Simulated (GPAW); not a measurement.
# Bands by layer and vacuum level of monolayer T-TiS2, part 2 of 3

Wanted: the bands by layer, the work function or ionisation potential, and valence spectra of monolayer T-TiS2.

GPAW 26.7.0; DFT, PBEsol, PAW datasets of GPAW, plane waves, scalar-relativistic.

So far: Starting point; Relaxation.

### Step 3. Layer-resolved bands, DOS and potential

The main run: bands along the zone's path, the DOS and the planar potential.

The input, run.py:

```python
import json
import numpy as np
from ase import Atoms
from ase.parallel import paropen
from gpaw import GPAW, PW, FermiDirac, Mixer, MixerDif, setup_paths

setup_paths.insert(0, '.')
atoms = Atoms(['S', 'Ti', 'S'],
              cell=[[3.412, 0.0, 0.0], [-1.706, 2.954879, 0.0], [0.0, 0.0, 17.8475]],
              scaled_positions=[[0.333334, 0.666668, 0.578452], [0.0, 0.0, 0.5], [0.666666, 0.333332, 0.421548]],
              pbc=(True, True, True))
params = dict(mode=PW(420),
              xc='PBEsol',
              kpts={'size': (12, 12, 1), 'gamma': True},
              occupations=FermiDirac(0.02),
              nbands=-8,
              maxiter=200,
              txt='gs.txt',
              mixer=Mixer(0.05, 8, 80))
atoms.calc = calc = GPAW(**params)
atoms.get_potential_energy()
ef = calc.get_fermi_level()
nk, ns = len(calc.get_ibz_k_points()), calc.get_number_of_spins()
out = dict(free=atoms.get_potential_energy(force_consistent=True), ef=ef, nel=calc.get_number_of_electrons(), cell=atoms.cell[:], frac=atoms.get_scaled_positions(wrap=False),
           eig=[[calc.get_eigenvalues(k, s) for k in range(nk)] for s in range(ns)], forces=atoms.get_forces(apply_constraint=False))
out['v'] = calc.get_electrostatic_potential().mean(axis=(0, 1))
out['site_potential'] = calc.get_atomic_electrostatic_potentials()
dos = calc.dos(shift_fermi_level=False)
e = ef + np.arange(-30, 12, 0.05)
out['e'], out['dos'] = e - ef, dos.raw_dos(e, width=0.12)
kpts = [[0.333333, 0.333333, 0.0], [0.316667, 0.316667, 0.0], [0.3, 0.3, 0.0], [0.283333, 0.283333, 0.0], ..., [0.35, 0.3, 0.0]]  # list cut here
bands = calc.fixed_density(kpts=kpts, symmetry='off', txt='bands.txt', convergence={'bands': -2})
out['band_e'] = [[bands.get_eigenvalues(k, s) for k in range(len(kpts))] for s in range(ns)]
bands.write('bands.gpw', mode='all')
with paropen('out.json', 'w') as f:
    json.dump(out, f, default=lambda a: a.tolist())
```

On the command line:

```sh
$ gpaw-setup -f PBEsol S > setup.log
$ gpaw-setup -f PBEsol Ti > setup.log
$ OMP_NUM_THREADS=1 mpirun -n 4 gpaw python run.py > run.log
```

Numbers of over 12 decimals in the logs are rounded to 6 here.

The log of the run:

```text
__  _  _
 | _ |_)|_||  |
 |__||  | ||/\| - 26.7.0

units:  Angstrom and eV
cores:  4
OpenMP: True

Versions:

Paths:

Git-hashes:

OMP_NUM_THREADS: 1

Environment variables:
  GPAW_CPUPY:          False
  GPAW_DEBUG:          False
  GPAW_MPI_BACKEND:    cgpaw
  GPAW_MPI_OPTIONS:    None
  GPAW_NO_C_EXTENSION: False
  GPAW_NO_GPU_MPI:     False
  GPAW_TRACE:          False
  GPAW_USE_GPUS:       False

Input parameters:
  mode=PW(ecut=420.0),
  kpts=MonkhorstPack(size=(12, 12, 1), gamma=True),
  maxiter=200,
  mixer=Pulay(name='pulay', nmaxold=8, beta=0.05, weight=80, sigma=0.015, g_ss=None),
  nbands=-8,
  occupations=Occupations(name='fermi-dirac', width=0.02, fixmagmom=False),
  xc=XC(name='PBEsol')

Diagonalizing LCAO Hamiltonian
Converting LCAO to pw mode

         S

       Ti
            S

Atoms  # Å, Bohr magnetons
|   | symbol |        x |        y |         z |    initial magnetic moments |
|---|--------|----------|----------|-----------|-----------------------------|
| 0 |      S | 0.000000 | 1.969923 | 10.323922 | ( 0.0000,  0.0000,  0.0000) |
| 1 |     Ti | 0.000000 | 0.000000 |  8.923750 | ( 0.0000,  0.0000,  0.0000) |
| 2 |      S | 1.706000 | 0.984956 |  7.523578 | ( 0.0000,  0.0000,  0.0000) |

Unit cell  # Å
| periodic |         x |        y |         z |   lengths |     angles |
|----------|-----------|----------|-----------|-----------|------------|
|      yes |  3.412000 | 0.000000 |  0.000000 |  3.412000 |  90.000000 |
|      yes | -1.706000 | 2.954879 |  0.000000 |  3.412000 |  90.000000 |
|      yes |  0.000000 | 0.000000 | 17.847500 | 17.847500 | 119.999997 |

Number of symmetries: 4
Symmetry operations  # r_c * U_cc + t_c -> r_c
|   | kind |            matrix            |
|---|------|------------------------------|
| 0 |  E   |  1, 0, 0,  0, 1, 0,  0, 0, 1 |
| 1 |  C2  |  1, 0, 0, -1,-1, 0,  0, 0,-1 |
| 2 |  σ   | -1, 0, 0,  1, 1, 0,  0, 0, 1 |
| 3 |  i   | -1, 0, 0,  0,-1, 0,  0, 0,-1 |

BZ-sampling:
  Number of BZ points: 144
  Number of IBZ points: 43

  Monkhorst-Pack size: [12, 12, 1]
  Monkhorst-Pack shift: [0.041667, 0.041667, 0.0]

K-points  # in reciprocal-cell coordinates
|     |                                coordinates |     weight |
|-----|--------------------------------------------|------------|
|   0 | ( -0.00000000,  -0.00000000,   0.00000000) | 0.00694444 |
|   1 | ( -0.00000000,   0.08333333,   0.00000000) | 0.01388889 |
|   2 | ( -0.00000000,   0.16666667,   0.00000000) | 0.01388889 |
|   3 | ( -0.00000000,   0.25000000,   0.00000000) | 0.01388889 |
|   4 | ( -0.00000000,   0.33333333,   0.00000000) | 0.01388889 |
|   5 | ( -0.00000000,   0.41666667,   0.00000000) | 0.01388889 |
|   6 | ( -0.00000000,   0.50000000,   0.00000000) | 0.00694444 |
|   7 | (  0.08333333,  -0.00000000,   0.00000000) | 0.02777778 |
|   8 | (  0.08333333,   0.08333333,   0.00000000) | 0.02777778 |
|   9 | (  0.08333333,   0.16666667,   0.00000000) | 0.02777778 |
| ... |                                            |            |
|  42 | (  0.50000000,   0.50000000,   0.00000000) | 0.01388889 |

Plane wave coefficients: 3551
Cutoff: 420.0 eV

Spin-components: 1 (collinear spins)
Bands:           20
Projectors:      16
Spin-degeneracy: 2
Datatype:        complex128

  Storage: CPU
  Wave functions: 48_861_760 bytes (12_215_440 per core)
  Projectors: 56_191_024 bytes (14_047_756 per core)

Parallelization:
  kpt:    4
  domain: 1
  band:   1

Density:
  Valence electrons: 24.0
  Components: 1
  Grid points: [18 18 90]
  Charge: 0.0  # |e|

Potential:
  Grid points: [18 18 90]

species:
  S:
    name:    Sulfur
    Z:       16.0
    valence: 6
    core:    10
    charge:  0.0  # [|e|]
    compensation charges:
      type: gauss
      rc: 0.24  # [Å]
      lmax: 2
    cutoffs:
      filter: 1.77  # [Å]
      core: 1.66  # [Å]
    projectors
    | kind |    occ | energy [eV] | rcut [Å] |
    |------|--------|-------------|----------|
    |   3s |  2.000 |     -17.192 |    0.974 |
    |   3p |  4.000 |      -6.978 |    0.979 |
    |    s |        |      10.020 |    0.974 |
    |    p |        |      20.234 |    0.979 |
    |    d |        |       0.000 |    0.900 |

    Using partial waves for S as LCAO basis

  Ti:
    name:    Titanium
    Z:       22.0
    valence: 12
    core:    10
    charge:  0.0  # [|e|]
    compensation charges:
      type: gauss
      rc: 0.38  # [Å]
      lmax: 2
    cutoffs:
      filter: 2.23  # [Å]
      core: 1.02  # [Å]
    projectors
    | kind |    occ | energy [eV] | rcut [Å] |
    |------|--------|-------------|----------|
    |   3s |  2.000 |     -62.441 |    1.270 |
    |   4s |  2.000 |      -4.477 |    1.270 |
    |   3p |  6.000 |     -38.776 |    1.058 |
    |   4p |  0.000 |      -1.449 |    1.058 |
    |   3d |  2.000 |      -4.275 |    1.058 |
    |    d |        |      22.937 |    1.058 |

    Using partial waves for Ti as LCAO basis

Reference energy: -44878.146307  # eV

eigensolver:
  PPCG
  Converge bands: occupied
  niter=2

density mixing:
  Pulay-Mixer
  Linear mixing parameters: 0.05
  Old densities: 8
  Fourier metric: weight=80, sigma=0.015

occupation numbers:
  Fermi-Dirac:
    width: 0.0200  # eV

poisson solver:
  ecut: 3360.0  # eV

xc functional:
  name: PBEsol with 2 nearest neighbor stencil

Initialization done in: 1.793 s

convergence criteria:
- Maximum [total energy] change in last 3 cyles: 0.0005 eV / valence electron
- Maximum integral of absolute [dens]ity change: 0.0001 electrons / valence electron
- Maximum integral of absolute [eigenst]ate change: 4e-08 eV^2 / valence electron
maximum number of iterations: 200

SCF iterations
|iter     |     time |      energy | eigst |  dens |
|---------|----------|-------------|-------|-------|
|iter:   1|       0s |  -20.618471 | +0.11 |       |
|iter:   2|       1s |  -20.379676 | -1.63 | -1.04 |
|iter:   3|       2s |  -19.904077 | -1.58 | -1.11 |
|iter:   4|       2s |  -19.881612 | -2.58 | -1.36 |
|iter:   5|       3s |  -19.804508 | -1.70 | -1.38 |
|iter:   6|       4s |  -19.957683 | -1.88 | -1.63 |
|iter:   7|       4s |  -19.799700 | -2.27 | -1.40 |
|iter:   8|       5s |  -19.790347 | -3.07 | -2.02 |
|iter:   9|       6s |  -19.789598c| -3.82 | -2.50 |
|iter:  10|       7s |  -19.789566c| -5.13 | -2.90 |
|iter:  11|       7s |  -19.789546c| -6.01 | -2.98 |
|iter:  12|       8s |  -19.789493c| -5.05 | -3.01 |
|iter:  13|       9s |  -19.789485c| -6.33 | -3.92 |
|iter:  14|       9s |  -19.789486c| -7.25 | -4.35c|
|iter:  15|      10s |  -19.789488c| -7.56c| -4.35c|

Converged in 15 steps
SCF loop duration: 10.798 s (0.720 s/step)
Energy contributions relative to reference atoms: (reference = -44878.146307)

Energy contributions:
  Kinetic:          18.076054
  Coulomb:         -20.927682
  Zero:              0.174120
  External:          0.000000
  Xc:              -17.111555
  Entropy:          -0.000849
  Spinorbit:         0.000000
  ----------------------------
  Free energy:     -19.789912
  Extrapolated:    -19.789488

dipole moment: (-5.474526, -9.482159, 0.000004)  # |e|*Ang

Fermi level: -2.074
Eigenvalues  # (at kpt = [-0.000, -0.000, 0.000])
| band index |      eig [eV] | occ [0-2] |
|------------|---------------|-----------|
|          0 |       -59.541 |     2.000 |
|        ... |               |           |
|          4 |       -15.685 |     2.000 |
|          5 |       -14.389 |     2.000 |
|          6 |        -6.733 |     2.000 |
|          7 |        -4.954 |     2.000 |
|          8 |        -4.954 |     2.000 |
|          9 |        -3.480 |     2.000 |
|         10 |        -2.093 |     1.434 |
|         11 |        -2.093 |     1.434 |
|         12 |        -1.698 |     0.000 |
|         13 |        -1.698 |     0.000 |
|         14 |        -0.990 |     0.000 |
|         15 |         1.618 |     0.000 |
|         16 |         1.618 |     0.000 |
|         17 |         3.154 |     0.000 |
|         18 |         3.487 |     0.000 |
|         19 |         4.176 |     0.000 |

Gap: 0.054 eV
Transition (v -> c):
  (s=0, k=0, n=11, [-0.00, -0.00, 0.00]) -> (s=0, k=42, n=12, [0.50, 0.50, 0.00])
Direct/indirect transitions are different
Direct gap: 0.395 eV
Transition at: (s=0, k=0, n=11, [-0.00, -0.00, 0.00])

Forces  # eV/Ang
|       x |        y |        z |
|---------|----------|----------|
| 0.00000 |  0.00000 |  0.00977 |  # S    0
| 0.00000 |  0.00000 |  0.00000 |  # Ti   1
| 0.00000 | -0.00000 | -0.00977 |  # S    2

Force computation time: 0.059  # s
```

Elapsed: 24 s, on 4 MPI ranks of Intel Xeon 6975P-C (Granite Rapids), shared host; 93 s of CPU time.

Numbers from this step:

- free energy: -19.79 eV
- Fermi energy: -2.074 eV
- gap on the k-mesh: 0.05378 eV
- ionisation potential, upper face: 5.792 eV
- upper vacuum level less the lowest empty level (Kohn–Sham affinity): 5.738 eV
- ionisation potential, lower face: 5.792 eV

A(k,E), total over k along the path and E. Zero: valence-band maximum.

Ten even steps from '_' (0.0 eV⁻¹) to '@' (5.3 eV⁻¹), each cell a mean:
```
++----......==**++--..______..::----::::__________..------++
______..::::________________________________________________
__________......____________________................________
++********====----::..______..--==**++++==========++****++++
==----------------====--::--==--::____________________::--==
__________..::::::--==**++**++------::____________::--..____
______________________::**--________..::--::----::__________
____________________--==__--==..____________________________
__________..----==****______==++##**--______________________
______..--::__::--::..------..::__..--****------::__________
__..--::____::..--______________::________::----==++==::..__
@@**==----++--::________________::--::::............--==##@@
..::--****--..--::--++******++--::::--::==++****++++**--::..
__..--..__::--__::::..______..--::__..--..____________::..__
**--....--++++##==______________::++++----::--------::::==**
++++++++==..____..------::------..____--::____________::==++
________________________________________..--..__..::--::____
____________________________________________..::::..________
____________________________________________________________
____________________________________________________________
____________________________________________________________
____________________________________________________________
```
Columns: k along the path (Å⁻¹) from 0 to 2.90; rows upwards: E (eV) from -7.68 to 3.26.

A(k,E), top over k along the path and E. Zero: valence-band maximum.

Ten even steps from '0' (0.00 eV⁻¹) to '9' (1.66 eV⁻¹), each cell a mean:
```
322101354310001222210000013223
000111000000000000000000000000
000000000000000000000000000000
222222212110001223221000001112
011111222222222210000000000110
000000011123132211100000011000
000000000002630000111122100000
000000000034034100000000000000
000001334650004576300000000000
000132022212221201376433200000
013200213000000020000233454210
964235320000000013111111113479
123662122234443212213455555321
013102201210000210121000000210
531125453000000024423333332135
455430001222222210021000000244
000000000000000000001210123200
000000000000000000000012110000
000000000000000000000000000000
000000000000000000000000000000
000000000000000000000000000000
000000000000000000000000000000
```
Columns: k along the path (Å⁻¹) from 0 to 2.90; rows upwards: E (eV) from -7.68 to 3.26.

A(k,E), middle over k along the path and E. Zero: valence-band maximum.

Ten even steps from '0' (0.00 eV⁻¹) to '9' (2.54 eV⁻¹), each cell a mean:
```
532100343210000122210000002225
000111000000000000000000000000
000011110000000000112222221000
788875433210000236566678889977
554333323332123320000000000345
000002223346764322100000023100
000000000001210000122232200000
000000000011011000000000000000
000000101220001222100000000000
000010011001110000122100000000
001000101000000000000111121100
432112110000000011110000001245
001331011235554221112343333100
001001101210001210010000000100
210013353000000014311111111012
222220001222222210011000000022
000000000000000000000100011100
000000000000000000000001000000
000000000000000000000000000000
000000000000000000000000000000
000000000000000000000000000000
000000000000000000000000000000
```
Columns: k along the path (Å⁻¹) from 0 to 2.90; rows upwards: E (eV) from -7.68 to 3.26.

Peaks of A(k,E) at the labelled points: for each region the eleven nearest the zero at most, each over 6 % of that point's highest, and the highest may be left out; weight and spread sum the levels within three half widths or 0.3 eV, so near peaks share levels. Peaks of the spectral function, the first 40 of 63 rows:

```tsv
point	weight on	E (eV)	A (1/eV)	weight near the peak	rms spread of levels (eV)
K	total	-4.26	13.04	3	0.07
K	total	-4.1	7.584	3	0.07
K	total	-2.66	6.823	3	0.125
K	total	-2.4	12.93	3	0.125
K	total	1.04	6.358	1	0
K	total	1.6	12.49	2	0
K	total	3.26	12.64	2	0
K	top	-4.26	3.589	0.865	0.071
K	top	-4.1	2.364	0.865	0.071
K	top	-2.66	2.571	0.954	0.13
K	top	-2.4	3.71	0.954	0.13
K	top	1.04	0.379	0.058	0
K	top	1.6	1.563	0.251	0
K	top	3.26	2.614	0.414	0
K	middle	-4.26	2.894	0.579	0.061
K	middle	-4.12	1.096	0.579	0.061
K	middle	-2.4	3.886	0.66	0.07
K	middle	1.04	4.127	0.65	0
K	middle	1.6	7.764	1.243	0
K	middle	3.26	5.433	0.859	0
Γ	total	-4.64	6.379	1	0
Γ	total	-2.86	12.75	2	0
Γ	total	-1.38	6.333	1	0
Γ	total	0	12.95	2	0
Γ	total	0.4	12.89	2	0
Γ	total	1.1	6.429	1	0
Γ	top	-4.64	1.683	0.264	0
Γ	top	-2.86	2.412	0.378	0
Γ	top	-1.38	1.826	0.289	0
Γ	top	0	4.624	0.724	0
Γ	top	0.4	0.893	0.128	0
Γ	top	1.1	1.435	0.224	0
Γ	middle	-4.64	2.486	0.39	0
Γ	middle	-2.86	5.053	0.793	0
Γ	middle	-1.38	1.28	0.201	0
Γ	middle	0	1.02	0.139	0
Γ	middle	0.4	8.299	1.308	0
Γ	middle	1.1	1.722	0.265	0
M	total	-5.3	6.322	1	0
M	total	-4.1	6.346	1	0
```

From the valence-band maximum. Table of planar mean, electrostatic potential by z:

z (Å), planar mean, electrostatic potential (eV) and a bar from the least value:
```
      0.0        5.8 ##############################
      0.5        5.8 ##############################
      1.0        5.8 ##############################
      1.5        5.8 ##############################
      2.0        5.8 ##############################
      2.5        5.8 ##############################
      3.0        5.8 ##############################
      3.5        5.8 ##############################
      4.0        5.8 ##############################
      4.5        5.8 ##############################
      5.0        5.8 ##############################
      5.5        5.7 ##############################
      6.0        5.4 ##############################
      6.5        4.0 ############################
      7.0       -2.4 ###################
      7.5      -15.5 
      8.0       -7.2 ############
      8.5       -8.7 ##########
      9.0      -14.0 ##
      9.5       -6.5 #############
     10.0      -10.2 ########
     10.5      -12.6 ####
     11.0        0.6 #######################
     11.5        4.7 ############################
     12.0        5.6 ##############################
     12.5        5.7 ##############################
     13.0        5.8 ##############################
     13.5        5.8 ##############################
     14.0        5.8 ##############################
     14.5        5.8 ##############################
     15.0        5.8 ##############################
     15.5        5.8 ##############################
     16.0        5.8 ##############################
     16.5        5.8 ##############################
     17.0        5.8 ##############################
     17.5        5.8 ##############################
```

The DOS has structure finer than the step of the table below, so its rows give means over 0.5 eV, whole bins alone (the curve runs from -14.8 to 5.27 eV). Peaks (eV: height): -11.93: 7.08, -4.13: 5.93, -2.83: 8.36, -1.83: 4.33, 1.47: 7.13, 2.97: 4.19, 3.47: 3.98.

The DOS by E, zero at the valence-band maximum; means over each step:

E (eV), DOS (states/eV/cell) and a bar:
```
    -14.5       0.00 
    -14.0       0.00 
    -13.5       0.44 ##
    -13.0       0.74 ####
    -12.5       1.47 ########
    -12.0       5.13 ############################
    -11.5       0.21 #
    -11.0       0.00 
    -10.5       0.00 
    -10.0       0.00 
     -9.5       0.00 
     -9.0       0.00 
     -8.5       0.00 
     -8.0       0.00 
     -7.5       0.00 
     -7.0       0.00 
     -6.5       0.00 
     -6.0       0.00 
     -5.5       0.13 #
     -5.0       1.02 ######
     -4.5       2.18 ############
     -4.0       3.90 #####################
     -3.5       1.47 ########
     -3.0       4.68 #########################
     -2.5       3.46 ###################
     -2.0       2.42 #############
     -1.5       2.50 ##############
     -1.0       1.84 ##########
     -0.5       0.33 ##
      0.0       0.55 ###
      0.5       2.42 #############
      1.0       1.90 ##########
      1.5       5.52 ##############################
      2.0       1.67 #########
      2.5       0.11 #
      3.0       2.87 ################
      3.5       3.37 ##################
      4.0       1.64 #########
      4.5       0.01 
      5.0       0.03
```

Electrostatic potential energy averaged over the atom's compensation charge by atom:

```tsv
atom	electrostatic potential energy averaged over the atom's compensation charge (eV)
S1	-189
Ti2	-83
S3	-189
```

States with weight above 0.08 nearest the zero at K of the zone, within the window kept, -5.3 to 3.3 eV (levels that the program groups as degenerate share a row):

```tsv
E (eV)	weight, total	weight, top	weight, middle
-4.25	2.00	0.55	0.45
-4.11	1.00	0.32	0.13
-2.66	1.00	0.38	0.05
-2.40	2.00	0.57	0.61
1.04	1.00	0.06	0.65
1.61	2.00	0.25	1.24
3.26	2.00	0.41	0.86
```

States with weight above 0.08 nearest the zero at Γ of the zone, within the window kept, -5.3 to 3.3 eV (levels that the program groups as degenerate share a row):

```tsv
E (eV)	weight, total	weight, top	weight, middle
-4.64	1.00	0.26	0.39
-2.86	2.00	0.38	0.79
-1.39	1.00	0.29	0.20
0.00	2.00	0.72	0.14
0.40	2.00	0.13	1.31
1.10	1.00	0.22	0.27
```

States with weight above 0.08 nearest the zero at M of the zone, within the window kept, -5.3 to 3.3 eV (levels that the program groups as degenerate share a row):

```tsv
E (eV)	weight, total	weight, top	weight, middle
-5.31	1.00	0.28	0.22
-4.11	1.00	0.34	0.14
-2.86	1.00	0.27	0.33
-2.78	1.00	0.25	0.24
-1.93	1.00	0.31	0.23
-1.45	1.00	0.33	0.13
0.05	1.00	0.20	0.37
1.45	1.00	0.01	0.89
1.82	1.00	0.04	0.75
```

The largest force component on a free atom is 0.010 eV/Å, so the atoms are at rest for these settings too.

(Part 2 of 3 ends here.)

[Logs are printed without paths, hosts, clocks, repeated set-up lines and the standing remarks that a program may print on its own settings, such as how far it seeks lower states.]

[Hosts, paths, dates, database ids (printed as entryN), source tags and the programs' standing remarks are cut or masked in the printed files.]

[Maps of the electrostatic potential energy from the unnamed code leave out the sawtooth potential of an applied field or a dipole correction, so their vacuum need not be flat; work functions include it.]
